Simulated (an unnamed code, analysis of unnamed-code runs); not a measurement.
# V_N-Be_Ga in GaN (F-43m), charge −1

Wanted: the geometry of V_N-Be_Ga at charge −1 in GaN (F-43m), and the states that it brings. We take a cell of 54 host atoms with 1 site emptied and 1 Be put on a site of the host.

Calculated with the unnamed code; plane-wave PAW DFT, PBE; relaxation and single points of a defect supercell at fixed charge in a uniform background.

### 1. Starting point

The cell holds 53 atoms: 26 Ga, 26 N and 1 Be. Its edges and angles: a = 9.650 Å, b = 9.650 Å, c = 9.650 Å, α = 60.0°, β = 60.0°, γ = 60.0°. It derives from GaN (space group F-43m). Nearest the centre at fractional (0.375, 0.542, 0.375): Be32 at 0.98 Å, N16 at 2.48 Å, Ga28 at 2.48 Å, Ga27 at 2.48 Å, N31 at 2.48 Å, N33 at 2.48 Å, Ga44 at 2.48 Å, N12 at 3.36 Å. The cell carries charge −1.

Structure file:

```xyz
53
Lattice="0.0000 6.8233 6.8233 6.8233 0.0000 6.8233 6.8233 6.8233 0.0000" Properties=species:S:1:pos:R:3 pbc="T T T"
Ga    0.0000    0.0000    0.0000
N     1.1372    1.1372    1.1372
Ga    2.2744    2.2744    0.0000
N     3.4116    3.4116    1.1372
Ga    4.5488    4.5488    0.0000
N     5.6861    5.6861    1.1372
Ga    2.2744    0.0000    2.2744
N     3.4116    1.1372    3.4116
Ga    4.5488    2.2744    2.2744
N     5.6861    3.4116    3.4116
Ga    6.8233    4.5488    2.2744
N     7.9605    5.6861    3.4116
Ga    4.5488    0.0000    4.5488
N     5.6861    1.1372    5.6861
Ga    6.8233    2.2744    4.5488
N     7.9605    3.4116    5.6861
Ga    9.0977    4.5488    4.5488
N    10.2349    5.6861    5.6861
Ga    0.0000    2.2744    2.2744
N     1.1372    3.4116    3.4116
Ga    2.2744    4.5488    2.2744
N     3.4116    5.6861    3.4116
Ga    4.5488    6.8233    2.2744
N     5.6861    7.9605    3.4116
Ga    2.2744    2.2744    4.5488
N     3.4116    3.4116    5.6861
Ga    4.5488    4.5488    4.5488
Ga    6.8233    6.8233    4.5488
N     7.9605    7.9605    5.6861
Ga    4.5488    2.2744    6.8233
N     5.6861    3.4116    7.9605
Be    6.8233    4.5488    6.8233
N     7.9605    5.6861    7.9605
Ga    9.0977    6.8233    6.8233
N    10.2349    7.9605    7.9605
Ga    0.0000    4.5488    4.5488
N     1.1372    5.6861    5.6861
Ga    2.2744    6.8233    4.5488
N     3.4116    7.9605    5.6861
Ga    4.5488    9.0977    4.5488
N     5.6861   10.2349    5.6861
Ga    2.2744    4.5488    6.8233
N     3.4116    5.6861    7.9605
Ga    4.5488    6.8233    6.8233
N     5.6861    7.9605    7.9605
Ga    6.8233    9.0977    6.8233
N     7.9605   10.2349    7.9605
Ga    4.5488    4.5488    9.0977
N     5.6861    5.6861   10.2349
Ga    6.8233    6.8233    9.0977
N     7.9605    7.9605   10.2349
Ga    9.0977    9.0977    9.0977
N    10.2349   10.2349   10.2349
```

Known beforehand: the electronic dielectric constant, 6.00, and the static one, 10.56, computed on the host (DFPT, PBEsol, on the r2SCAN cell), and a cell off the functional's own equilibrium shifts the ionic part.

The cell's shortest repeat is 9.6 Å.

The run is spin-polarised, with the moment locked to 1 μB.

### 2. Geometry, PBE

Each atom starts 0.05 Å or so off its site in a random direction: a symmetric start keeps its symmetry, and would miss off-centre moves and Jahn–Teller distortions. Forces are taken at the zone centre alone. The cell holds 1 electron more than the neutral one, with a uniform background that keeps it neutral on the whole. The electron count is odd, so at least one spin is unpaired; this run locks the moment at 1 μB.

qm1_M1.relax_smeared/input.yaml

```yaml
crystal:
  lattice:
    - [0.0, 2.27442012, 2.27442012]
    - [2.27442012, 0.0, 2.27442012]
    - [2.27442012, 2.27442012, 0.0]
  atoms:
    - { symbol: Ga, position: [0.0, 0.0, 0.0] }
    - { symbol: "N", position: [0.25, 0.25, 0.25] }
  supercell: [3, 3, 3]
  defects: [{ vacancy: 27 }, { substitution: { at: 32, symbol: Be } }]
total_charge: -1
basis:
  ecutwfc: 420
  xc_grid: 2
hamiltonian:
  xc: pbe
  pseudopotentials: { kind: paw, paw: { folder: soft_1 } }
kpoints:
  mp_grid: { grid: [1, 1, 1] }
magnetization:
  spin_polarized: true
  initial_magnetization: 1
  spin_locking: { lock_magnetization: hard }
scf:
  occupations: { method: fermi_dirac, width: 0.01 }
  max_iter: 60
output:
  forces: true
  charged_corrections:
    epsilon: 6.0
    static_epsilon: 10.56
    defect_position: [0.375, 0.541667, 0.375]
relax:
  f_tol: 0.01
  max_steps: 80
  random_displacement: { amplitude: 0.05, seed: 8907 }
checkpoint:
  write: "../qm1_M1.relax_smeared.run"
  compress: false
  write_wavefunctions: true
  write_every: 100000
```

Started as:

```bash
$ dft run input.yaml --threads 4 --pin off --max-ram 11304MiB --backend cpu --events-out ev --progress --plain --runs-dir out
```

Numbers of over 12 decimals in the logs are rounded to 6 here.

Output:

```text
[... repeated set-up lines and file paths are left out, and long positions are rounded to six places ...]
Engine: dft, aarch64-unknown-linux-gnu
Pseudopotentials: kind: paw
Pseudopotential: Ga, paw, valence charge 13, recommended cutoff 420 eV (normal), soft_1/Ga.paw
Pseudopotential: N, paw, valence charge 5, recommended cutoff 420 eV (normal), soft_1/N.paw
Pseudopotential: Be, paw, valence charge 2, recommended cutoff 420 eV (normal), soft_1/Be.paw
Functional definition: PBE
  parameter kappa = 0.804
  parameter beta = 0.066725
  exchange = pbe_x(kappa = kappa, mu = beta*pi^2/3)
  correlation = pbe_c(beta = beta)
Crystal: 53 atoms, lattice volume = 635.339 Å³
Basis set: ecut = 420 eV, 12387 PW (Γ), exchange–correlation on 144×144×144 points (8 copies of the dense FFT grid, shifted against one another)
Bands: 289, of which v1, the nominal top of the filled ones, is band 236 counted from 1 (235 counted from 0)
Symmetry: 1 space group operations
k-points: 1
Non-local potential: Ga, projectors of the file, l = 0: 2, l = 1: 2, l = 2: 3, l = 3: 1
Non-local potential: N, projectors of the file, l = 0: 2, l = 1: 2, l = 2: 1
Non-local potential: Be, projectors of the file, l = 0: 2, l = 1: 2, l = 2: 1
PAW form: soft (Blöchl's): semilocal exchange-correlation on the pseudo side does not see the compensation charge
PAW one-centre angular grid: Ga, 590 points (default); XC on 64 Gauss nodes
PAW one-centre angular grid: N, 110 points (default); XC on 64 Gauss nodes
PAW one-centre angular grid: Be, 110 points (default); XC on 64 Gauss nodes
Initial density: superposition of atomic densities (chi_scale 0.1, normalization cell, long waves kept (reshape's long-wave potential 0.17 eV rms))
Starting moments: Σ|m| = 1 μB on 53 of 53 sites
Initial wavefunctions: pseudopotential atomic-orbital guess
Functional: x = pbe(κ = 0.804, μ = 0.219515), c = pbe(β = 0.066725)
SCF iter   1: F=—  HF=-108456.048235 eV  |F-HF|=—  |Δ(HF+E_count)|=         —  Δρ=5.34e-2 (↑5.11e-2 ↓5.34e-2)  dr2=6.61e1  dr2_m=2.94e-2  M=1.000 μB ∫|m|=1.061 μB  β_m=0.30  ethr=3.10e-3  ⟨swp⟩=6.0  Hψ=1968  notcnv=0  defer=4
preconditioner: auto → Resta (q_TF=auto, 2.596 Å⁻¹)  ε∞=4.9  [insulator: Δε(μ)=1.169 eV  Ē_g=16.245 eV  σ=0.010 eV  W_gap=1.00  n_scr=168 (ndim 8)  ℏωp=32.0 eV  f_vac=0.000  D(μ)=0.00/eV (n_scr^D=0)  ε∞_Penn≈4.9]
spin=Collinear: Resta preconditioning applied to the charge; magnetization (m = ρ↑ − ρ↓) channel mixes plain (no charge-response kernel on spin).
SCF iter   2: F=—  HF=-108443.157010 eV  |F-HF|=—  |Δ(HF+E_count)|=    1.29e1  Δρ=3.20e-2 (↑3.00e-2 ↓3.20e-2)  dr2=1.99e1  dr2_m=1.49e-2  M=1.000 μB ∫|m|=1.071 μB  β_m=0.47  ethr=3.10e-3  ⟨swp⟩=2.0  Hψ=795  notcnv=0  defer=99
SCF iter   3: F=—  HF=-108438.976745 eV  |F-HF|=—  |Δ(HF+E_count)|=    4.18e0  Δρ=1.14e-2 (↑1.07e-2 ↓1.14e-2)  dr2=1.81e0  dr2_m=1.65e-3  M=1.000 μB ∫|m|=1.103 μB  β_m=0.69  ethr=3.10e-3  ⟨swp⟩=2.5  Hψ=950  notcnv=0  defer=99
SCF iter   4: F=—  HF=-108438.834745 eV  |F-HF|=—  |Δ(HF+E_count)|=   1.42e-1  Δρ=1.86e-3 (↑1.86e-3 ↓1.85e-3)  dr2=1.00e-1  dr2_m=1.22e-5  M=1.000 μB ∫|m|=1.136 μB  β_m=0.62  ethr=3.85e-4  ⟨swp⟩=3.5  Hψ=1149  notcnv=0  defer=96
SCF iter   5: F=—  HF=-108438.807200 eV  |F-HF|=—  |Δ(HF+E_count)|=   2.75e-2  Δρ=1.30e-3 (↑1.27e-3 ↓1.30e-3)  dr2=2.91e-2  dr2_m=6.96e-6  M=1.000 μB ∫|m|=1.138 μB  β_m=0.81  ethr=2.13e-5  ⟨swp⟩=2.0  Hψ=962  notcnv=0  defer=96
SCF iter   6: F=—  HF=-108438.832607 eV  |F-HF|=—  |Δ(HF+E_count)|=   2.54e-2  Δρ=2.25e-4 (↑2.25e-4 ↓2.23e-4)  dr2=1.09e-3  dr2_m=3.82e-7  M=1.000 μB ∫|m|=1.140 μB  β_m=0.88  ethr=6.19e-6  ⟨swp⟩=3.0  Hψ=966  notcnv=0  defer=96
SCF iter   7: F=—  HF=-108438.834086 eV  |F-HF|=—  |Δ(HF+E_count)|=   1.48e-3  Δρ=1.06e-4 (↑1.06e-4 ↓1.03e-4)  dr2=2.73e-4  dr2_m=7.29e-8  M=1.000 μB ∫|m|=1.140 μB  β_m=0.80  ethr=2.31e-7  ⟨swp⟩=2.0  Hψ=1010  notcnv=0  defer=96
SCF iter   8: F=—  HF=-108438.834085 eV  |F-HF|=—  |Δ(HF+E_count)|=   4.08e-7  Δρ=4.23e-5 (↑4.23e-5 ↓4.19e-5)  dr2=3.68e-5  dr2_m=2.01e-8  M=1.000 μB ∫|m|=1.140 μB  β_m=0.83  ethr=5.79e-8  ⟨swp⟩=2.0  Hψ=953  notcnv=0  defer=96
SCF iter   9: F=—  HF=-108438.834109 eV  |F-HF|=—  |Δ(HF+E_count)|=   2.37e-5  Δρ=1.10e-5 (↑1.08e-5 ↓1.10e-5)  dr2=2.82e-6  dr2_m=2.26e-9  M=1.000 μB ∫|m|=1.140 μB  β_m=0.88  ethr=7.80e-9  ⟨swp⟩=2.0  Hψ=953  notcnv=0  defer=96
SCF iter  10: F=-108438.834110 eV  HF=-108438.834111 eV  |F-HF|=1.11e-6  |Δ(HF+E_count)|=   2.58e-6  Δρ=6.59e-6 (↑6.59e-6 ↓6.49e-6)  dr2=1.05e-6  dr2_m=2.71e-10  M=1.000 μB ∫|m|=1.140 μB  ethr=5.31e-10  ⟨swp⟩=4.0  Hψ=1554  notcnv=0
SCF 1 converged in 10 iterations: F = -108438.834110 eV  dr2 = 1.05e-6
  greatest PAW one-centre occupation: 0.995 electrons in one spin orbital (limit 2), on the Ga atom at site 14 (counted from 0), in its partial waves of l = 2
relax step   1: F+E_penalty+E_count = -108438.83411038 eV  Δ(F+E_penalty+E_count) = +0.000e0 eV  max|allowed force component| = 1.676e0 eV/Å  Δτ_max = 0.0000 Å  (10 SCF iters, dr2 threshold 2.50e-6 eV, accepted)
[... the SCF cycles and remarks between the steps are left out from here to the last step ...]
relax step   2: F+E_penalty+E_count = -108440.17839075 eV  Δ(F+E_penalty+E_count) = -1.344e0 eV  max|allowed force component| = 1.074e0 eV/Å  Δτ_max = 0.1948 Å  (5 SCF iters, dr2 threshold 1.00e-4 eV, accepted)
relax step   3: F+E_penalty+E_count = -108440.92722440 eV  Δ(F+E_penalty+E_count) = -7.488e-1 eV  max|allowed force component| = 1.960e-1 eV/Å  Δτ_max = 0.1974 Å  (6 SCF iters, dr2 threshold 7.21e-5 eV, accepted)
relax step   4: F+E_penalty+E_count = -108440.96075768 eV  Δ(F+E_penalty+E_count) = -3.353e-2 eV  max|allowed force component| = 6.066e-2 eV/Å  Δτ_max = 0.0469 Å  (6 SCF iters, dr2 threshold 2.40e-6 eV, accepted)
relax step   5: F+E_penalty+E_count = -108440.96347895 eV  Δ(F+E_penalty+E_count) = -2.721e-3 eV  max|allowed force component| = 2.487e-2 eV/Å  Δτ_max = 0.0147 Å  (6 SCF iters, dr2 threshold 2.30e-7 eV, accepted)
relax step   6: F+E_penalty+E_count = -108440.96371963 eV  Δ(F+E_penalty+E_count) = -2.407e-4 eV  max|allowed force component| = 1.017e-2 eV/Å  Δτ_max = 0.0059 Å  (6 SCF iters, accepted)
SCF iter   1: F=—  HF=-108440.963379 eV  |F-HF|=—  |Δ(HF+E_count)|=         —  Δρ=5.43e-5 (↑4.89e-5 ↓5.43e-5)  dr2=2.51e-5  dr2_m=7.67e-8  M=1.000 μB ∫|m|=1.144 μB  β_m=0.30  ethr=5.39e-8  ⟨swp⟩=4.0  Hψ=1425  notcnv=0  defer=94
SCF iter   2: F=—  HF=-108440.963760 eV  |F-HF|=—  |Δ(HF+E_count)|=   3.81e-4  Δρ=3.75e-5 (↑3.37e-5 ↓3.75e-5)  dr2=1.17e-5  dr2_m=3.93e-8  M=1.000 μB ∫|m|=1.144 μB  β_m=0.60  ethr=5.34e-9  ⟨swp⟩=2.0  Hψ=687  notcnv=0  defer=94
SCF iter   3: F=—  HF=-108440.963758 eV  |F-HF|=—  |Δ(HF+E_count)|=   2.40e-6  Δρ=3.72e-6 (↑3.61e-6 ↓3.72e-6)  dr2=3.66e-7  dr2_m=8.49e-10  M=1.000 μB ∫|m|=1.144 μB  β_m=0.63  ethr=2.48e-9  ⟨swp⟩=2.0  Hψ=937  notcnv=0  defer=94
SCF iter   4: F=—  HF=-108440.963758 eV  |F-HF|=—  |Δ(HF+E_count)|=   7.49e-8  Δρ=1.69e-6 (↑1.69e-6 ↓1.65e-6)  dr2=1.03e-7  dr2_m=2.10e-10  M=1.000 μB ∫|m|=1.144 μB  β_m=0.80  ethr=2.12e-11  ⟨swp⟩=4.0  Hψ=1919  notcnv=0
SCF iter   5: F=-108440.963758 eV  HF=-108440.963758 eV  |F-HF|=1.48e-8  |Δ(HF+E_count)|=   4.85e-9  Δρ=9.94e-7 (↑9.94e-7 ↓9.69e-7)  dr2=2.88e-8  dr2_m=3.68e-11  M=1.000 μB ∫|m|=1.144 μB  ethr=2.12e-11  ⟨swp⟩=3.0  Hψ=1526  notcnv=0
SCF 7 converged in 5 iterations: F = -108440.963758 eV  dr2 = 2.88e-8
relax step   7: F+E_penalty+E_count = -108440.96375785 eV  Δ(F+E_penalty+E_count) = -3.822e-5 eV  max|allowed force component| = 6.898e-4 eV/Å  Δτ_max = 0.0018 Å  (5 SCF iters, accepted)
NSCF: frozen V_eff on 1 k-points
the band table was solved once a step of the walk had ended and its energy, with any forces and stress, was formed, with the checks that follow a solve (2224 applications of the Hamiltonian). They found nothing against the state; [...]
SCF converged after 5 iterations
Magnetization: 1.0000 μB (236.0000 up, 235.0000 down)
Absolute magnetization: 1.0791 μB (∫|ρ↑−ρ↓|, with the PAW one-centre terms)
Spin contamination: 0.0004 ħ² per cell (⟨S²⟩ above its minimum at these occupations)
Per-site moments (μB) at R_I (Å): [(0.00537641, 0.811071), (0.013793, 0.808623), (0.00136922, 0.813380), [... 50 left out ...]
Free energy (F): -108440.963758 eV
Harris-Foulkes:  -108440.963758 eV  (|F-HF|=1.48e-8)
Internal energy: -108440.963758 eV  (E = F + TS)
E sigma→0 (E₀):  -108440.963758 eV
Fermi energy:    10.865798 (↑ 11.472986, ↓ 9.927369) eV
--- Per-component energies (eV) ---
  E_band       = -456.438311
  E_kinetic    = 6277.471325
  E_local      = -38896.841466  (includes V_loc(G=0)·N_el)
  E_nonlocal   = -1421.317376
  E_hartree    = 24171.194857
  E_xc         = -3197.680691
  E_vxc        = -3420.560619  (∫ρ·V_xc dr)
  E_paw        = -55296.801256  (= ΣΔE_a)
  E_vpaw       = -11337.589053  (= ΣTr[D̂ρ^β])
  E_aug_tail   = 0.019316  (compensation charges beyond the density's cutoff)
  E_ewald      = -40077.008468
  E_smearing   = -0.000000  (= −TS)
  E_closure    = -0.000000  (closes the sum)
  E_deformation_potential = -17.058563  (in the stress; not in F)
  Σ components = -108440.963758   (vs F -108440.963758, Δ=0.00e0)
--- Forces (eV/Å), atoms counted from 1 ---
  atom   1  Ga    -0.00017923    -0.00004831    -0.00014805
  atom   2  N     -0.00009740     0.00009070    -0.00003309
  [... 7 atoms left out ...]
  atom  10  N     -0.00017951     0.00034185     0.00016060
  [... 1 atom left out ...]
  atom  12  N     -0.00049169     0.00004523     0.00022419
  [... 3 atoms left out ...]
  atom  16  N      0.00018061    -0.00013710     0.00033241
  [... 10 atoms left out ...]
  atom  27  Ga    -0.00015639    -0.00006053    -0.00015255
  atom  28  Ga     0.00043868     0.00024348    -0.00036139
  [... 2 atoms left out ...]
  atom  31  N      0.00032947    -0.00014729     0.00014274
  atom  32  Be     0.00018768    -0.00018343     0.00005771
  atom  33  N      0.00031378    -0.00010484     0.00024461
  atom  34  Ga     0.00000396    -0.00011469     0.00001844
  [... 9 atoms left out ...]
  atom  44  Ga    -0.00018560     0.00010255     0.00002895
  [... 9 atoms left out ...]
  max |Σ_I F_I| component: 1.29e-4 eV/Å
--- Charged-cell corrections in eV (Makov–Payne, q = -1.000 e, ε = 10.560) ---
  F (periodic)     = -108440.963758  (uncorrected; the corrections below are reported, never added to it)
  E_corr1          = +0.229067  (monopole, q²α_M/2εL)
  F Makov-Payne    = -108440.734691  (F + E_corr1; no measured alignment; for a localised charge, not one spread in a band: unchecked)
  no potential alignment in this run, which stands beside a crystal: run the host's input off dft write-host-input, and read the two finished runs by dft place-levels (neither reads a slab, a wire or a sheet, whose cell leaves a vacuum)
--- Band table (eV) ---
  k-point 0 ↑: bands = ["-6.6823", "-6.1451", "-6.1042", "-6.1041", [... 281 left out ...] "17.4412", "17.7571", "18.0762", "18.3836"]
  k-point 0 ↓: bands = ["-6.6584", "-6.1315", "-6.0897", "-6.0896", [... 281 left out ...] "17.5010", "17.8153", "18.1282", "18.4270"]
--- Relaxed structure (7 steps of the walk, 7 accepted, 0 SCFs on fresh bases) ---
  F+E_penalty+E_count = -108440.96375785 eV   max|allowed force component| = 6.898e-4 eV/Å
  atoms:
    - { symbol: Ga, position: [-0.000211, -0.000722, 0.001647] }
    - { symbol: N, position: [0.082022, 0.084869, 0.083879] }
    [... 7 atoms left out ...]
    - { symbol: N, position: [0.086370, 0.415252, 0.418313] }
    [... 1 atom left out ...]
    - { symbol: N, position: [0.086376, 0.415249, 0.748788] }
    [... 3 atoms left out ...]
    - { symbol: N, position: [0.101065, 0.746581, 0.410539] }
    [... 10 atoms left out ...]
    - { symbol: Ga, position: [0.336659, 0.328809, 0.338521] }
    - { symbol: Ga, position: [0.336672, 0.328810, 0.664716] }
    [... 2 atoms left out ...]
    - { symbol: N, position: [0.408682, 0.746580, 0.102925] }
    - { symbol: Be, position: [0.315188, 0.719442, 0.317046] }
    - { symbol: N, position: [0.408680, 0.746581, 0.410536] }
    - { symbol: Ga, position: [0.332471, 0.667076, 0.661976] }
    [... 9 atoms left out ...]
    - { symbol: Ga, position: [0.662877, 0.328806, 0.338524] }
    [... 9 atoms left out ...]
```

Elapsed: 67 s, on 4 threads of Arm Neoverse V1, shared host; peak memory 1.5 GiB.

Step by step:

```csv
step,energy less that of the first step (eV),largest force component (eV/Å)
1,0.0000,1.6762
2,-1.3443,1.0739
3,-2.0931,0.1960
4,-2.1266,0.0607
5,-2.1294,0.0249
6,-2.1296,0.0102
7,-2.1296,0.0007
```

The atoms that moved most (Å, from the sites as typed, ahead of the random displacement, the mean shift of all atoms taken out):

```csv
atom,dx,dy,dz,length
Be32,0.244,-0.244,0.244,0.422
N33,-0.070,-0.105,-0.070,0.145
N31,0.105,0.070,-0.070,0.145
N16,-0.070,0.070,0.105,0.145
Ga50,0.004,-0.047,-0.035,0.058
Ga48,0.047,-0.004,-0.035,0.058
Ga30,0.047,0.035,0.004,0.058
Ga34,-0.035,-0.047,0.004,0.058
```

The largest force component ends at 0.0007 eV/Å, within the tolerance of 0.01 eV/Å. The energy fell by 2.13 eV, counted from the randomly displaced start.

The atoms nearest to the centre after the run:

```csv
atom,distance (Å)
Be32,1.401
N31,2.347
N16,2.358
N33,2.359
Ga27,2.468
Ga44,2.470
Ga28,2.481
Ga30,3.301
Ga48,3.301
Ga15,3.309
Ga50,3.311
Ga17,3.319
Ga34,3.320
N26,3.330
N43,3.330
N10,3.338
```

(Part 1 of 2 ends here.)

[Logs are printed without paths, hosts, clocks, repeated set-up lines and the standing remarks that a program may print on its own settings, such as how far it seeks lower states.]

[Hosts, paths, dates, database ids (printed as entryN), source tags and the programs' standing remarks are cut or masked in the printed files.]

[A defect's name tells the site on which it was built; relaxed atoms can leave that site.]

[For some hosts the program warned that the k-mesh of the response run may be too coarse for force constants and the static dielectric constant; such warnings are not shown here.]
